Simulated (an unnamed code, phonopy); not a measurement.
# K: pressure against volume, fitted and tested on a withheld row

The database entry behind the starting cell lists a temperature near 5 K, so it need not match the best structure at ambient conditions.

System: K, 1 K in the cell, space group Im-3m. From the study “K (Im-3m): a volume series of phonon spectra”.

Method: DFT PBEsol, scalar-relativistic, plane waves, PAW (unnamed code). Settings shared by all rows: cutoff 420 eV.

The table, with one value held back:

```csv
volume (Å³/atom),pressure (GPa)
68.781,0.120
69.845,0.058
70.909,0.000
71.972,-0.054
73.036,?
74.454,-0.166
```

Choose a law, fit it, and give the withheld pressure (volume = 73.036 Å³/atom).

**Law.** The bulk modulus is B = −dP/d ln V, and it changes with volume, so the pressure is fitted as a parabola in u = ln(V/71.972). In symbols, P = c0 + c1 u + c2 u², with pressure in GPa.

**Fit.** Least squares on 5 rows gives c0 = -0.054017, c1 = -3.53146 and c2 = 6.74261.

```csv
volume (Å³/atom),u,computed,fit,computed − fit
68.781,-0.04535,0.120,0.1200,0.0000
69.845,-0.029999,0.058,0.0580,0.0000
70.909,-0.01488,0.000,0.0000,0.0000
71.972,0,-0.054,-0.0540,0.0000
74.454,0.033904,-0.166,-0.1660,0.0000
```

At V = 71.972, where u = 0, the slope gives B = −dP/d ln V = 3.53 GPa. The fit crosses zero pressure at u = -0.0149, V = 70.91 Å³/atom.

**Prediction.** At volume = 73.036 Å³/atom, u = 0.014675, so the law predicts -0.1044 GPa. The computed value is -0.104 GPa, within one unit of its last digit of the prediction. The row lies between fitted rows, so this is an interpolation. The miss is of the size of the rounding of the printed values.

Measured cost of this study's runs, whether or not they are used above (unnamed code, PBEsol, K, 1 atom, cutoff 420 eV), all on 4 threads of Arm Neoverse V1, shared host:

| run | k-mesh | q-mesh | runs | wall time |
| --- | --- | --- | --- | --- |
| SCF | 6×6×6 | – | 1 | 0.37 s |
| cell relaxation | 12×12×12 | – | 2 | 1.7 to 3 s each |
| DFPT phonons | 12×12×12 | 4×4×4 | 6 | 78 to 90 s each |
| SCF | 12×12×12 | – | 5 | 0.74 to 0.96 s each |

[Logs are printed without paths, hosts, clocks, repeated set-up lines and the standing remarks that a program may print on its own settings, such as how far it seeks lower states.]

[Hosts, paths, dates, database ids (printed as entryN), source tags and the programs' standing remarks are cut or masked in the printed files.]

[A step with changed settings may run another functional than the one named; its input shows which.]
